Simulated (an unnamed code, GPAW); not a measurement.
# GaSe (model structure): what the settings do to the optical spectrum, part 2 of 2

How far do the settings move the optical read-outs of GaSe (model structure)? The cell was made here by substitution or stacking, whether or not such a phase is known. The cell is first relaxed with the unnamed code.

GPAW 26.7.0; DFT, PBE, plane-wave PAW (GPAW data sets), scalar-relativistic, RPA, optical limit.

So far. Step 6 (Broadening, 0.02 eV): The static polarisability stays at 4.10 Å. Step 7 (Scissors of 1 eV): The static polarisability goes from 4.10 to 3.42 Å.

## (8) Another setting tried

In this try the input is made faulty on purpose, to show what that does.

df.py

```python
from gpaw.response.df import DielectricFunction

df = DielectricFunction('full.gpw', frequencies={'type': 'nonlinear', 'domega0': 0.03, 'omega2': 8},
                        ecut=50,
                        eta=2.0,
                        nbands=54,
                        truncation='2D',
                        txt='df.txt')
for direction in ['x']:
    df.get_polarizability(xc='RPA', direction=direction, filename=f'df_{direction}.csv')
```

On the command line:

```sh
$ OMP_NUM_THREADS=1 python df.py
```

Numbers of over 12 decimals in the logs are rounded to 6 here.

Output:

```text
Using integrator: PointIntegrator
NonLinearFrequencyDescriptor(from 0.000 to 33.197 eV, 408 points)
Nonperiodic BCs:  [False False  True]
Using integrator: PointIntegrator
NonLinearFrequencyDescriptor(from 0.000 to 33.197 eV, 408 points)
Nonperiodic BCs:  [False False  True]

Calculating chi0 body with:
    Ground state adapter containing:
    Number of spins: 1
    Number of kpoints: 576
    Number of irreducible kpoints: 61
    Number of completely occupied states: 9
    Number of partially occupied states: 9

    Linear response parametrization:
    q_c: [0.0, 0.0, 0.0]
    Number of frequency points: 408
    Planewave cutoff: 50.0
    Number of bands: 54
    Number of planewaves: 215
    Broadening (eta): 2.0

Integrating chi0 body.

Symmetries of q_c:
    Direct symmetries (Uq -> q): 6
    Indirect symmetries (TUq -> q): 6
In total 12 allowed symmetries.

61 groups of equivalent kpoints. 89.409722% reduction.

Integral kind: spectral function

Calculating chi0 optical extensions with:
    Ground state adapter containing:
    Number of spins: 1
    Number of kpoints: 576
    Number of irreducible kpoints: 61
    Number of completely occupied states: 9
    Number of partially occupied states: 9

    Linear response parametrization:
    Number of frequency points: 408
    Planewave cutoff: 50.0
    Number of bands: 54
    Number of planewaves: 215
    Broadening (eta): 2.0
Integrating chi0 head and wings.

Symmetries of q_c:
    Direct symmetries (Uq -> q): 6
    Indirect symmetries (TUq -> q): 6
In total 12 allowed symmetries.

61 groups of equivalent kpoints. 89.409722% reduction.

Integral kind: spectral function wings
```

The run finished. A setting was moved off its sound value on purpose, so it serves as a test and not as the result.

The fault put into the input: a broadening of electronvolts.

The base run's input doesn't have this fault.

The static polarisability goes from 4.10 to 3.44 Å. The lines are 2 eV wide here and 0.05 eV there, which moves peaks by itself.

The absorbance of the free sheet has structure finer than the step of the table below, so its rows give means over 0.5 eV, whole bins alone (the curve runs from 0 to 17.7 eV). Peaks (eV: height): sound run 4.02: 22.9, 5.42: 24.5, 9.68: 9.07; this run 5.97: 10.7.

The runs together. Absorbance of the free sheet against photon energy; means over each step:

| photon energy (eV) | sound run (%) | this run (%) |
| --- | --- | --- |
| 0.5 | 0.00385 | 0.0915 |
| 1.0 | 0.0166 | 0.357 |
| 1.5 | 0.0489 | 0.835 |
| 2.0 | 0.234 | 1.57 |
| 2.5 | 2.41 | 2.60 |
| 3.0 | 4.42 | 3.91 |
| 3.5 | 7.41 | 5.45 |
| 4.0 | 16.4 | 7.05 |
| 4.5 | 14.6 | 8.53 |
| 5.0 | 21.8 | 9.70 |
| 5.5 | 23.7 | 10.4 |
| 6.0 | 17.1 | 10.6 |
| 6.5 | 10.8 | 10.5 |
| 7.0 | 9.61 | 10.0 |
| 7.5 | 8.91 | 9.54 |
| 8.0 | 6.40 | 9.03 |
| 8.5 | 7.74 | 8.57 |
| 9.0 | 7.11 | 8.17 |
| 9.5 | 7.75 | 7.80 |
| 10.0 | 7.64 | 7.44 |
| 10.5 | 6.77 | 7.06 |
| 11.0 | 6.43 | 6.67 |
| 11.5 | 5.40 | 6.26 |
| 12.0 | 4.43 | 5.85 |
| 12.5 | 3.70 | 5.45 |
| 13.0 | 3.17 | 5.08 |
| 13.5 | 3.30 | 4.75 |
| 14.0 | 2.77 | 4.46 |
| 14.5 | 2.43 | 4.21 |
| 15.0 | 2.26 | 4.00 |
| 15.5 | 2.28 | 3.83 |
| 16.0 | 2.88 | 3.69 |
| 16.5 | 2.68 | 3.57 |
| 17.0 | 2.53 | 3.46 |

## (9) Tetrahedron sum

Tetrahedron integration interpolates energies linearly between mesh points.

Changes to df.py since step 8:

```diff
@@ -4,5 +4,6 @@
                         ecut=50,
-                        eta=2.0,
+                        eta=0.05,
                         nbands=54,
                         truncation='2D',
+                        integrationmode='tetrahedron integration',
                         txt='df.txt')
```

On the command line:

```sh
$ OMP_NUM_THREADS=1 python df.py
```

Output:

```text
Using integrator: TetrahedronIntegrator
NonLinearFrequencyDescriptor(from 0.000 to 33.197 eV, 408 points)
Nonperiodic BCs:  [False False  True]
Using integrator: TetrahedronIntegrator
NonLinearFrequencyDescriptor(from 0.000 to 33.197 eV, 408 points)
Nonperiodic BCs:  [False False  True]

Calculating chi0 body with:
    Ground state adapter containing:
    Number of spins: 1
    Number of kpoints: 576
    Number of irreducible kpoints: 61
    Number of completely occupied states: 9
    Number of partially occupied states: 9

    Linear response parametrization:
[...]
61 groups of equivalent kpoints. 89.409722% reduction.

Calculating chi0 optical extensions with:
    Ground state adapter containing:
    Number of spins: 1
    Number of kpoints: 576
    Number of irreducible kpoints: 61
    Number of completely occupied states: 9
    Number of partially occupied states: 9

    Linear response parametrization:
    Number of frequency points: 408
    Planewave cutoff: 50.0
    Number of bands: 54
    Number of planewaves: 215
    Broadening (eta): 0.05
Integrating chi0 head and wings.

Symmetries of q_c:
    Direct symmetries (Uq -> q): 6
    Indirect symmetries (TUq -> q): 6
In total 12 allowed symmetries.

61 groups of equivalent kpoints. 89.409722% reduction.
```

Read-outs, printed or worked out from the files:

```
static polarisability along x : 4.167 Å
```

The tetrahedron sum gives smoother curves; where it departs from the point sum, at least one of the two isn't converged on this mesh.

The absorbance of the free sheet has structure finer than the step of the table below, so its rows give means over 0.5 eV, whole bins alone (the curve runs from 0 to 17.7 eV). Peaks (eV: height): base run 4.02: 22.9, 5.42: 24.5, 9.68: 9.07; tetrahedron sum 3.98: 21.5, 5.61: 25.6.

The runs together. The absorbance of the free sheet by photon energy; means over each step:

```csv
photon energy (eV),base run (%),tetrahedron sum (%)
0.5,0.00385,0.00387
1.0,0.0166,0.0166
1.5,0.0489,0.0480
2.0,0.234,0.175
2.5,2.41,2.38
3.0,4.42,4.66
3.5,7.41,7.34
4.0,16.4,17.4
4.5,14.6,15.1
5.0,21.8,21.5
5.5,23.7,23.7
6.0,17.1,17.9
6.5,10.8,10.8
7.0,9.61,9.97
7.5,8.91,8.82
8.0,6.40,6.79
8.5,7.74,7.87
9.0,7.11,7.37
9.5,7.75,7.84
10.0,7.64,7.66
10.5,6.77,6.80
11.0,6.43,6.41
11.5,5.40,5.42
12.0,4.43,4.52
12.5,3.70,3.81
13.0,3.17,3.14
13.5,3.30,3.28
14.0,2.77,2.77
14.5,2.43,2.40
15.0,2.26,2.29
15.5,2.28,2.28
16.0,2.88,2.85
16.5,2.68,2.62
17.0,2.53,2.54
```

The static polarisability goes from 4.10 to 4.17 Å.

## (10) Fewer bands

How many empty bands does the window need?

Changes to df.py since step 9:

```diff
@@ -5,5 +5,4 @@
                         eta=0.05,
-                        nbands=54,
+                        nbands=24,
                         truncation='2D',
-                        integrationmode='tetrahedron integration',
                         txt='df.txt')
```

On the command line:

```sh
$ OMP_NUM_THREADS=1 python df.py
```

Output:

```text
Using integrator: PointIntegrator
NonLinearFrequencyDescriptor(from 0.000 to 24.194 eV, 359 points)
Nonperiodic BCs:  [False False  True]
Using integrator: PointIntegrator
NonLinearFrequencyDescriptor(from 0.000 to 24.194 eV, 359 points)
Nonperiodic BCs:  [False False  True]

Calculating chi0 body with:
    Ground state adapter containing:
    Number of spins: 1
    Number of kpoints: 576
    Number of irreducible kpoints: 61
    Number of completely occupied states: 9
    Number of partially occupied states: 9

    Linear response parametrization:
    q_c: [0.0, 0.0, 0.0]
[...]
Calculating chi0 optical extensions with:
    Ground state adapter containing:
    Number of spins: 1
    Number of kpoints: 576
    Number of irreducible kpoints: 61
    Number of completely occupied states: 9
    Number of partially occupied states: 9

    Linear response parametrization:
    Number of frequency points: 359
    Planewave cutoff: 50.0
    Number of bands: 24
    Number of planewaves: 215
    Broadening (eta): 0.05
Integrating chi0 head and wings.

Symmetries of q_c:
    Direct symmetries (Uq -> q): 6
    Indirect symmetries (TUq -> q): 6
In total 12 allowed symmetries.

61 groups of equivalent kpoints. 89.409722% reduction.

Integral kind: spectral function wings
```

Numbers from this step:

```
static polarisability along x : 4.070 Å
```

The runs together. The absorbance of the free sheet by photon energy; read off at these points:

| photon energy (eV) | base run (%) | fewer bands (%) |
| --- | --- | --- |
| 0.00 | 0 | 0 |
| 0.50 | 0.00350 | 0.00349 |
| 1.00 | 0.0159 | 0.0158 |
| 1.50 | 0.0465 | 0.0464 |
| 2.00 | 0.160 | 0.159 |
| 2.50 | 3.10 | 3.10 |
| 3.00 | 3.19 | 3.17 |
| 3.50 | 5.33 | 5.30 |
| 4.00 | 21.5 | 21.3 |
| 4.42 | 15.6 | 15.5 |
| 4.50 | 13.8 | 13.6 |
| 4.93 | 23.2 | 22.7 |
| 5.00 | 22.0 | 21.6 |
| 5.42 | 24.5 | - |
| 5.50 | 23.5 | - |
| 6.00 | 18.3 | - |
| 6.50 | 10.1 | - |
| 7.00 | 9.88 | - |
| 7.44 | 10.1 | - |
| 7.50 | 9.25 | - |
| 8.00 | 5.63 | - |
| 8.50 | 8.30 | - |
| 9.00 | 6.35 | - |
| 9.50 | 6.77 | - |
| 10.00 | 7.90 | - |
| 10.50 | 7.10 | - |
| 11.00 | 6.55 | - |
| 11.50 | 5.37 | - |
| 12.00 | 4.25 | - |
| 12.50 | 3.53 | - |
| 13.00 | 2.94 | - |
| 13.50 | 3.48 | - |
| 14.00 | 2.83 | - |
| 14.50 | 2.45 | - |
| 15.00 | 2.27 | - |
| 15.50 | 2.28 | - |
| 16.00 | 3.04 | - |
| 16.50 | 2.65 | - |
| 17.00 | 2.45 | - |
| 17.50 | 2.57 | - |

The static polarisability goes from 4.10 to 4.07 Å.

## (11) Runs side by side

Missteps, static runs and runs along another axis are left out of this table.

Results by setting:

```csv
no.,run,static polarisability along x (Å)
1,"dielectric function, RPA",4.101
2,"broadening, 0.02 eV",4.101
3,scissors of 1 eV,3.418
4,tetrahedron sum,4.167
5,fewer bands,4.070
```

## (12) What came out

* static polarisability along x: 4.10 Å

**Reading.** The static polarisability, missteps apart, moves most in “scissors of 1 eV” (-17 %) and “tetrahedron sum” (+2 %). It changes by under 1 % in “fewer bands” and “broadening, 0.02 eV”. On the mesh the gap is 1.67 eV and the least direct gap 1.77 eV, so on this mesh the band edges lie at different points. Across the runs of step 11 the static polarisability along x runs from 3.42 Å (scissors of 1 eV) to 4.17 Å (tetrahedron sum). Excitons and phonon-assisted transitions are missing; PBE gaps are as a rule too small, which pulls the onset down and the polarisability up. The curves end at 18 eV, about where the summed bands run out. GPAW gives the polarisability directly, with the Coulomb interaction cut off across the sheet. In the base run the sum runs over mesh points 0.08 Å⁻¹ apart with no interpolation, so peaks are partly noise of the mesh and static values carry its error.

[Machine, clock and banner lines and Python warnings are left out of the logs.]

[Logs are printed without paths, hosts, clocks, repeated set-up lines and the standing remarks that a program may print on its own settings, such as how far it seeks lower states.]

[Hosts, paths, dates, database ids (printed as entryN), source tags and the programs' standing remarks are cut or masked in the printed files.]
